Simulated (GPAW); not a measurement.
# Optical response of AlAs

Aim: the dielectric function of AlAs, and the optical constants that follow from it.

Calculated with GPAW 26.7.0; DFT, PBE, plane-wave PAW (GPAW data sets), scalar-relativistic, RPA, optical limit.

### 1. The structure

The structure is cubic, space group F-43m (No. 216). The conventional cell has a = 5.661 Å, b = 5.661 Å, c = 5.661 Å, α = 90.00°, β = 90.00°, γ = 90.00°. Nearest to As lie 4 Al at 2.45 Å. Al has 4 As at 2.45 Å nearest. Farther neighbours are not listed.

Coordinates:

```cif
data_structure
_symmetry_space_group_name_H-M 'P 1'
_symmetry_Int_Tables_number 1
_cell_length_a 4.0028
_cell_length_b 4.0028
_cell_length_c 4.0028
_cell_angle_alpha 60.000
_cell_angle_beta 60.000
_cell_angle_gamma 60.000
_cell_volume 45.35
loop_
_atom_site_label
_atom_site_type_symbol
_atom_site_fract_x
_atom_site_fract_y
_atom_site_fract_z
_atom_site_occupancy
As1 As 0.75000 0.75000 0.75000 1
Al2 Al 0.00000 0.00000 0.00000 1
```

### 2. Dielectric function, RPA

Local fields let the induced charge screen the field inside the cell, which as a rule lowers ε, most along directions where the density is uneven.

Contents of df.py:

```python
from gpaw.response.df import DielectricFunction

df = DielectricFunction('full.gpw', frequencies={'type': 'nonlinear', 'domega0': 0.03, 'omega2': 8},
                        ecut=50,
                        eta=0.15,
                        nbands=27,
                        txt='df.txt')
for direction in ['x', 'z']:
    df.get_dielectric_function(xc='RPA', direction=direction, filename=f'df_{direction}.csv')
```

Started as:

```
OMP_NUM_THREADS=1 python df.py
```

Numbers of over 12 decimals in the logs are rounded to 6 here.

Output:

```text
Using integrator: PointIntegrator
NonLinearFrequencyDescriptor(from 0.000 to 47.973 eV, 460 points)
Nonperiodic BCs:  [False False False]
Using integrator: PointIntegrator
NonLinearFrequencyDescriptor(from 0.000 to 47.973 eV, 460 points)
Nonperiodic BCs:  [False False False]

Calculating chi0 body with:
    Ground state adapter containing:
    Number of spins: 1
    Number of kpoints: 1331
    Number of irreducible kpoints: 56
    Number of completely occupied states: 4
    Number of partially occupied states: 4

    Linear response parametrization:
    q_c: [0.0, 0.0, 0.0]
    Number of frequency points: 460
    Planewave cutoff: 50.0
    Number of bands: 27
    Number of planewaves: 27
    Broadening (eta): 0.15

Integrating chi0 body.

Symmetries of q_c:
    Direct symmetries (Uq -> q): 24
    Indirect symmetries (TUq -> q): 24
In total 48 allowed symmetries.

56 groups of equivalent kpoints. 95.792637% reduction.

Integral kind: spectral function

Calculating chi0 optical extensions with:
    Ground state adapter containing:
    Number of spins: 1
    Number of kpoints: 1331
    Number of irreducible kpoints: 56
    Number of completely occupied states: 4
    Number of partially occupied states: 4

    Linear response parametrization:
    Number of frequency points: 460
    Planewave cutoff: 50.0
    Number of bands: 27
    Number of planewaves: 27
    Broadening (eta): 0.15
Integrating chi0 head and wings.

Symmetries of q_c:
    Direct symmetries (Uq -> q): 24
    Indirect symmetries (TUq -> q): 24
In total 48 allowed symmetries.

56 groups of equivalent kpoints. 95.792637% reduction.

Integral kind: spectral function wings
```

The job ended after 3.8 s (1 thread of Intel Xeon Platinum 8559C (Emerald Rapids), shared host; peak memory 0.22 GiB).

Read-outs, printed or worked out from the files:

* electronic dielectric constant ε∞, mean over x, y and z (by symmetry where fewer were run): 8.812
* main peak of Im epsilon, first axis: 4.255 eV

Values under the direct gap are tails of Lorentzian lines. Table of Im ε, E ∥ x or z by photon energy; read off at these points:

```tsv
photon energy (eV)	Im ε, E ∥ x or z
0.00	0
0.50	0.0682
1.00	0.155
1.50	0.306
2.00	1.02
2.50	1.66
3.00	7.27
3.50	10.6
4.00	17.3
4.24	22.9
4.50	16.7
5.00	14.1
5.50	11.9
6.00	5.85
6.50	5.31
7.00	4.80
7.50	3.39
8.00	3.04
8.50	2.09
9.00	2.13
9.50	1.54
10.00	1.77
10.50	1.11
11.00	1.03
11.50	0.661
12.00	0.668
12.50	0.474
13.00	0.439
13.50	0.343
```

The Re ε, E ∥ x or z by photon energy:

```tsv
photon energy (eV)	Re ε, E ∥ x or z
0.0	8.81
0.5	8.92
1.0	9.28
1.5	10.0
2.0	11.3
2.5	13.6
3.0	15.1
3.5	15.1
4.0	12.5
4.5	-2.10
5.0	-1.24
5.5	-4.92
6.0	-3.84
6.5	-3.97
7.0	-2.75
7.5	-2.74
8.0	-3.01
8.5	-2.03
9.0	-1.72
9.5	-1.74
10.0	-1.55
10.5	-1.39
11.0	-1.07
11.5	-1.05
12.0	-0.802
12.5	-0.669
13.0	-0.492
13.5	-0.303
```

Values under the direct gap are tails of Lorentzian lines. Loss function −Im 1/ε at q → 0, E ∥ x or z against energy loss; read off at these points:

```tsv
energy loss (eV)	loss function −Im 1/ε at q → 0, E ∥ x or z
0.0	0
0.5	8.6e-4
1.0	0.00180
1.5	0.00306
2.0	0.00792
2.5	0.00889
3.0	0.0259
3.5	0.0312
4.0	0.0380
4.5	0.0591
5.0	0.0703
5.5	0.0715
6.0	0.119
6.5	0.121
7.0	0.157
7.5	0.178
8.0	0.166
8.5	0.246
9.0	0.284
9.5	0.286
10.0	0.320
10.5	0.352
11.0	0.467
11.5	0.431
12.0	0.613
12.5	0.706
13.0	1.01
13.5	1.64
```

Table of refractive index n and extinction k by photon energy:

```tsv
photon energy (eV)	n	k
0.0	2.97	0
0.5	2.99	0.0114
1.0	3.05	0.0254
1.5	3.16	0.0484
2.0	3.36	0.151
2.5	3.69	0.225
3.0	3.99	0.911
3.5	4.09	1.29
4.0	4.11	2.11
4.5	2.71	3.07
5.0	2.54	2.77
5.5	2.00	2.99
6.0	1.26	2.33
6.5	1.15	2.30
7.0	1.18	2.03
7.5	0.901	1.88
8.0	0.796	1.91
8.5	0.665	1.57
9.0	0.713	1.49
9.5	0.540	1.42
10.0	0.635	1.40
10.5	0.440	1.26
11.0	0.457	1.13
11.5	0.309	1.07
12.0	0.348	0.960
12.5	0.275	0.863
13.0	0.289	0.759
13.5	0.278	0.617
```

The reflectivity at normal incidence, E ∥ x or z has structure finer than the step of the table below, so its rows give means over 0.25 eV, whole bins alone (the curve runs from 0 to 14.0 eV). Peaks (eV: height): 4.380: 54.1, 5.665: 59.4, 6.494: 53.6, 8.269: 55.2, 10.306: 55.0, 11.479: 57.0, 12.504: 53.7.

Reflectivity at normal incidence, E ∥ x or z against photon energy; means over each step:

photon energy (eV), reflectivity at normal incidence, E ∥ x or z (%) and a bar from the least value:
```
     0.25       24.7 
     0.50       24.8 
     0.75       25.1 
     1.00       25.6 #
     1.25       26.2 #
     1.50       27.0 ##
     1.75       28.2 ###
     2.00       29.3 ####
     2.25       30.4 #####
     2.50       33.1 ########
     2.75       35.6 ##########
     3.00       37.6 ############
     3.25       37.0 ###########
     3.50       40.3 ##############
     3.75       42.5 ################
     4.00       46.4 ####################
     4.25       52.2 #########################
     4.50       52.7 #########################
     4.75       46.8 ####################
     5.00       49.5 ######################
     5.25       50.6 #######################
     5.50       55.3 ############################
     5.75       57.9 ##############################
     6.00       52.1 #########################
     6.25       48.7 ######################
     6.50       52.5 #########################
     6.75       48.7 ######################
     7.00       47.3 ####################
     7.25       51.3 ########################
     7.50       49.6 #######################
     7.75       47.6 #####################
     8.00       53.3 ##########################
     8.25       54.8 ###########################
     8.50       49.8 #######################
     8.75       46.3 ####################
     9.00       45.2 ###################
     9.25       49.2 ######################
     9.50       50.6 #######################
     9.75       44.8 ##################
    10.00       45.6 ###################
    10.25       53.6 ##########################
    10.50       52.5 #########################
    10.75       52.1 #########################
    11.00       47.1 ####################
    11.25       51.7 ########################
    11.50       55.9 ############################
    11.75       50.2 #######################
    12.00       49.2 ######################
    12.25       51.0 ########################
    12.50       52.8 #########################
    12.75       49.0 ######################
    13.00       48.3 #####################
    13.25       48.3 #####################
    13.50       44.3 ##################
    13.75       38.0 ############
```

At chosen wavelengths:

```tsv
wavelength (nm)	n	k	R (%)	1/α
1550	3.02	0.019	25.2	6.4 µm
1064	3.08	0.031	26.0	2.7 µm
633	3.35	0.133	29.3	380 nm
532	3.51	0.159	31.1	266 nm
450	3.88	0.520	35.6	69 nm
365	4.04	1.031	38.9	28 nm
308	4.11	2.155	46.5	11 nm
```

Below the direct gap, k and the depth come from the tails of the Lorentzian lines, not from transitions.

Rows near the edge hang on the gap, which this functional as a rule makes too small, and phonon-assisted absorption is left out.

### 3. Outcome

* electronic dielectric constant ε∞, mean over x, y and z (by symmetry where fewer were run) (RPA): 8.81
* main peak of Im epsilon, first axis: 4.25 eV

**Reading.** At this level (PBE, RPA) AlAs has ε∞ = 8.81 and n = 3.02 at 1550 nm, and Im ε peaks at 4.3 eV. Local fields change the static value along x from 9.86 to 8.81 (-11 %). Distinct maxima of Im ε, read by a parabola through the highest points, lie at 4.25 eV (23) and 4.97 eV (14). Excitons and phonon-assisted transitions are missing; PBE gaps are as a rule too small, which pulls the onset down and ε∞ up. The sum runs over mesh points, so small or evenly spaced maxima can still be ripples of the mesh.

[Machine, clock and banner lines and Python warnings are left out of the logs.]

[Logs are printed without paths, hosts, clocks, repeated set-up lines and the standing remarks that a program may print on its own settings, such as how far it seeks lower states.]

[Hosts, paths, dates, database ids (printed as entryN), source tags and the programs' standing remarks are cut or masked in the printed files.]
